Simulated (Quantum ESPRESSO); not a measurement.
## BaF2 (Frankdicksonite): phonon frequency against volume, with a fit

Aim: the Grüneisen parameter and the pressure coefficient of an optical mode of BaF2 (Frankdicksonite).

Calculated with Quantum ESPRESSO 7.5; DFT PBE, scalar-relativistic, plane waves, GBRV ultrasoft pseudopotentials.

## Step 1: The relaxed structure

The structure is cubic, space group Fm-3m (No. 225). The conventional cell has a = 6.272 Å, b = 6.272 Å, c = 6.272 Å, α = 90.00°, β = 90.00°, γ = 90.00°. Nearest to Ba lie 8 F at 2.72 Å. Nearest to F lie 4 Ba at 2.72 Å. Farther neighbours and most contacts between anions are not listed.

As a file:

```cif
data_structure
_symmetry_space_group_name_H-M 'P 1'
_symmetry_Int_Tables_number 1
_cell_length_a 4.4347
_cell_length_b 4.4347
_cell_length_c 4.4347
_cell_angle_alpha 60.000
_cell_angle_beta 60.000
_cell_angle_gamma 60.000
_cell_volume 61.67
loop_
_atom_site_label
_atom_site_type_symbol
_atom_site_fract_x
_atom_site_fract_y
_atom_site_fract_z
_atom_site_occupancy
Ba1 Ba 0.00000 0.00000 0.00000 1
F2 F 0.75000 0.75000 0.75000 1
F3 F 0.25000 0.25000 0.25000 1
```

This is the cell after its relaxation at this level of theory, not the database cell from which that began.

## Step 2: Runs at several volumes

The relaxed cell is scaled uniformly; in this structure symmetry fixes all atoms, so nothing has to be relaxed anew. Each volume gets a ground state and a response at Γ. The mode followed is the highest one without the macroscopic field, of symmetry T2g; longitudinal polar modes lie higher. Cutoff 55 Ry, k mesh 8×8×8.

From the response at V/V₀ = 0.94:

What it wrote:

```text
[banners, grids, parts of the stress and lines that vanish by symmetry left out]
Program PHONON v.7.5
     Reading xml data from directory:

[...]
Exchange-correlation= PBE
                           (   1   4   3   4   0   0   0)
[...]
kinetic-energy cut-off    =      55.0000  Ry
     charge density cut-off    =     440.0000  Ry
     convergence threshold     =      1.0E-18
[...]
Exchange-correlation= PBE
                           (   1   4   3   4   0   0   0)
[...]
q = (   0.0000000   0.0000000   0.0000000 )
     49 Sym.Ops. (with q -> -q+G )
     G cutoff = 1502.2219  (  61143 G-vectors)     FFT grid: ( 60, 60, 60)
     G cutoff =  751.1109  (  21595 G-vectors)  smooth grid: ( 40, 40, 40)
     number of k points=    29
[...]
Mode symmetry, O_h (m-3m)  point group:
[...]
Dielectric constant
[...]
End of electric fields calculation
          Dielectric constant in cartesian axis
          (       2.388072791       0.000000000       0.000000000 )
          (       0.000000000       2.388072791      -0.000000000 )
          (       0.000000000      -0.000000000       2.388072791 )
          Effective charges (d Force / dE) in cartesian axis without acoustic sum rule applied (asr)
           atom    1  Ba    Mean Z*:        2.62160
      Ex  (        2.62160        0.00000        0.00000 )
      Ey  (        0.00000        2.62160       -0.00000 )
      Ez  (        0.00000       -0.00000        2.62160 )
           atom    2  F     Mean Z*:       -1.30923
      Ex  (       -1.30923        0.00000        0.00000 )
      Ey  (        0.00000       -1.30923        0.00000 )
      Ez  (        0.00000        0.00000       -1.30923 )
           atom    3  F     Mean Z*:       -1.30923
      Ex  (       -1.30923       -0.00000       -0.00000 )
      Ey  (       -0.00000       -1.30923       -0.00000 )
      Ez  (       -0.00000       -0.00000       -1.30923 )
          Effective charges Sum: Mean:        0.00314
[...]
Effective charges (d Force / dE) in cartesian axis with asr applied:
           atom    1  Ba    Mean Z*:        2.62055
[...]
atom    2  F     Mean Z*:       -1.31028
[...]
atom    3  F     Mean Z*:       -1.31028
[...]
Representation #   1 modes #   1   2   3
[...]
End of self-consistent calculation
     Convergence has been achieved
     Representation #   2 modes #   4   5   6
[...]
End of self-consistent calculation
     Convergence has been achieved
     Representation #   3 modes #   7   8   9
[...]
End of self-consistent calculation
     Convergence has been achieved
[...]
Dielectric constant in cartesian axis
          (       2.388072791       0.000000000       0.000000000 )
          (       0.000000000       2.388072791      -0.000000000 )
          (       0.000000000      -0.000000000       2.388072791 )
          Effective charges (d Force / dE) in cartesian axis without acoustic sum rule applied (asr)
           atom    1  Ba    Mean Z*:        2.62160
      Ex  (        2.62160        0.00000        0.00000 )
      Ey  (        0.00000        2.62160       -0.00000 )
      Ez  (        0.00000       -0.00000        2.62160 )
           atom    2  F     Mean Z*:       -1.30923
      Ex  (       -1.30923        0.00000        0.00000 )
      Ey  (        0.00000       -1.30923        0.00000 )
      Ez  (        0.00000        0.00000       -1.30923 )
           atom    3  F     Mean Z*:       -1.30923
      Ex  (       -1.30923       -0.00000       -0.00000 )
      Ey  (       -0.00000       -1.30923       -0.00000 )
      Ez  (       -0.00000       -0.00000       -1.30923 )
          Effective charges Sum: Mean:        0.00314
[...]
Effective charges (d Force / dE) in cartesian axis with asr applied:
           atom    1  Ba    Mean Z*:        2.62055
[...]
atom    2  F     Mean Z*:       -1.31028
[...]
atom    3  F     Mean Z*:       -1.31028
[...]
q = (    0.000000000   0.000000000   0.000000000 )
[...]
freq (    1) =       0.010881 [THz] =       0.362966 [cm-1]
     freq (    2) =       0.010881 [THz] =       0.362966 [cm-1]
     freq (    3) =       0.010881 [THz] =       0.362966 [cm-1]
     freq (    4) =       5.919152 [THz] =     197.441658 [cm-1]
     freq (    5) =       5.919152 [THz] =     197.441658 [cm-1]
     freq (    6) =       5.919152 [THz] =     197.441658 [cm-1]
     freq (    7) =       7.674787 [THz] =     256.003323 [cm-1]
     freq (    8) =       7.674787 [THz] =     256.003323 [cm-1]
     freq (    9) =       7.674787 [THz] =     256.003323 [cm-1]
[...]
Mode symmetry, O_h (m-3m)  point group:
     freq (   1-   3) =          0.4  [cm-1]   --> T_1u G_15  G_4- I
     freq (   4-   6) =        197.4  [cm-1]   --> T_1u G_15  G_4- I
     freq (   7-   9) =        256.0  [cm-1]   --> T_2g G_25' G_5+ R

   JOB DONE.
```

One volume, V/V₀ = 1.03, is held back as a test.

| V/V₀ | volume (Å³/atom) | pressure (GPa) | ω (cm⁻¹) |
| --- | --- | --- | --- |
| 0.94 | 19.323 | 3.85 | 256.00 |
| 0.97 | 19.940 | 1.75 | 243.03 |
| 1 | 20.557 | -0.02 | 230.97 |
| 1.03 | 21.174 | -1.50 | held back |
| 1.06 | 21.790 | -2.75 | 208.93 |

## Step 3: The fit

The mode Grüneisen parameter is γ = −d ln ω / d ln V.

| ln(V/V₀) | ln ω |
| --- | --- |
| -0.0619 | 5.5452 |
| -0.0305 | 5.4932 |
| 0.0000 | 5.4423 |
| 0.0583 | 5.3420 |

A straight line through these points has the slope -1.692, so γ = 1.69; at V/V₀ = 1.03 it predicts ω = exp(5.4412 − 0.0500) = 219.47 cm⁻¹.

A parabola of pressure against ln V through V/V₀ = 0.97, 1 and 1.03 gives the bulk modulus B = −dP/d ln V = 54 GPa at V₀. With ω₀ from the fitted line the pressure coefficient follows as dω/dP = γ ω₀ / B = 1.69 × 230.7 / 54 = 7.22 cm⁻¹/GPa.

## Step 4: The run that was held back

What it wrote:

```text
[banners, grids, parts of the stress and lines that vanish by symmetry left out]
[banner, memory and clock lines left out]
Program PHONON v.7.5

[...]
Exchange-correlation= PBE
                           (   1   4   3   4   0   0   0)
[...]
kinetic-energy cut-off    =      55.0000  Ry
     charge density cut-off    =     440.0000  Ry
     convergence threshold     =      1.0E-18
[...]
Exchange-correlation= PBE
                           (   1   4   3   4   0   0   0)
[...]
q = (   0.0000000   0.0000000   0.0000000 )
     49 Sym.Ops. (with q -> -q+G )
     G cutoff = 1596.6400  (  66923 G-vectors)     FFT grid: ( 60, 60, 60)
     G cutoff =  798.3200  (  23505 G-vectors)  smooth grid: ( 40, 40, 40)
     number of k points=    29
[...]
Mode symmetry, O_h (m-3m)  point group:
[...]
Dielectric constant
[...]
End of electric fields calculation
          Dielectric constant in cartesian axis
          (       2.301609851      -0.000000000      -0.000000000 )
          (      -0.000000000       2.301609851       0.000000000 )
          (      -0.000000000       0.000000000       2.301609851 )
          Effective charges (d Force / dE) in cartesian axis without acoustic sum rule applied (asr)
           atom    1  Ba    Mean Z*:        2.56523
      Ex  (        2.56523       -0.00000       -0.00000 )
      Ey  (       -0.00000        2.56523        0.00000 )
      Ez  (       -0.00000        0.00000        2.56523 )
           atom    2  F     Mean Z*:       -1.28101
      Ex  (       -1.28101       -0.00000       -0.00000 )
[...]
(      -0.000000000       0.000000000       2.301609851 )
          Effective charges (d Force / dE) in cartesian axis without acoustic sum rule applied (asr)
           atom    1  Ba    Mean Z*:        2.56523
      Ex  (        2.56523       -0.00000       -0.00000 )
      Ey  (       -0.00000        2.56523        0.00000 )
      Ez  (       -0.00000        0.00000        2.56523 )
           atom    2  F     Mean Z*:       -1.28101
      Ex  (       -1.28101       -0.00000       -0.00000 )
      Ey  (       -0.00000       -1.28101        0.00000 )
      Ez  (       -0.00000        0.00000       -1.28101 )
           atom    3  F     Mean Z*:       -1.28101
      Ex  (       -1.28101       -0.00000       -0.00000 )
      Ey  (       -0.00000       -1.28101        0.00000 )
      Ez  (       -0.00000        0.00000       -1.28101 )
          Effective charges Sum: Mean:        0.00321
[...]
Effective charges (d Force / dE) in cartesian axis with asr applied:
           atom    1  Ba    Mean Z*:        2.56416
[...]
atom    2  F     Mean Z*:       -1.28208
[...]
atom    3  F     Mean Z*:       -1.28208
[...]
q = (    0.000000000   0.000000000   0.000000000 )
[...]
freq (    1) =      -0.011834 [THz] =      -0.394755 [cm-1]
     freq (    2) =      -0.011834 [THz] =      -0.394755 [cm-1]
     freq (    3) =      -0.011834 [THz] =      -0.394755 [cm-1]
     freq (    4) =       4.553759 [THz] =     151.897037 [cm-1]
     freq (    5) =       4.553759 [THz] =     151.897037 [cm-1]
     freq (    6) =       4.553759 [THz] =     151.897037 [cm-1]
     freq (    7) =       6.580330 [THz] =     219.496190 [cm-1]
     freq (    8) =       6.580330 [THz] =     219.496190 [cm-1]
     freq (    9) =       6.580330 [THz] =     219.496190 [cm-1]
[...]
Mode symmetry, O_h (m-3m)  point group:
     freq (   1-   3) =         -0.4  [cm-1]   --> T_1u G_15  G_4- I
     freq (   4-   6) =        151.9  [cm-1]   --> T_1u G_15  G_4- I
     freq (   7-   9) =        219.5  [cm-1]   --> T_2g G_25' G_5+ R
```

It gives 219.50 cm⁻¹ against the predicted 219.47 cm⁻¹, a miss of 0.03 cm⁻¹.

## Step 5: Summary of results

* mode Grüneisen parameter: 1.692
* bulk modulus: 54.1 GPa
* pressure coefficient: 7.22 cm⁻¹/GPa

In words: The highest optical mode of BaF2 (Frankdicksonite) without the LO-TO term stiffens by 7.22 cm⁻¹ a GPa near the relaxed volume, with γ = 1.69. The power law meets all 5 runs within 0.11 %; between neighbouring volumes γ runs from 1.65 to 1.72. Such a coefficient turns a measured shift of this mode into a hydrostatic stress; uniaxial or biaxial stress splits the mode and needs deformation potentials. These are harmonic values at zero temperature for the structure held cubic, which a run at Γ can't show to be stable; the bulk modulus rests on three points.

Measured cost of this study's runs, whether or not they are used above (PBE, BaF2, 3 atoms, k-mesh 8×8×8, cutoff 55 Ry), all on 4 MPI ranks of Arm Neoverse V2, shared host:

| program | run | runs | wall time |
| --- | --- | --- | --- |
| Quantum ESPRESSO's pw.x | SCF | 5 | 13 to 18 s each |
| Quantum ESPRESSO's ph.x | phonons by linear response | 5 | 3.1 to 4.3 min each |

Each time is that of one step. Some steps read the files of earlier runs, which need not all be listed here.

[Host names and launcher messages were left out of these logs when they were recorded.]

[Logs are printed without paths, hosts, clocks, repeated set-up lines and the standing remarks that a program may print on its own settings, such as how far it seeks lower states.]

[Hosts, paths, dates, database ids (printed as entryN), source tags and the programs' standing remarks are cut or masked in the printed files.]
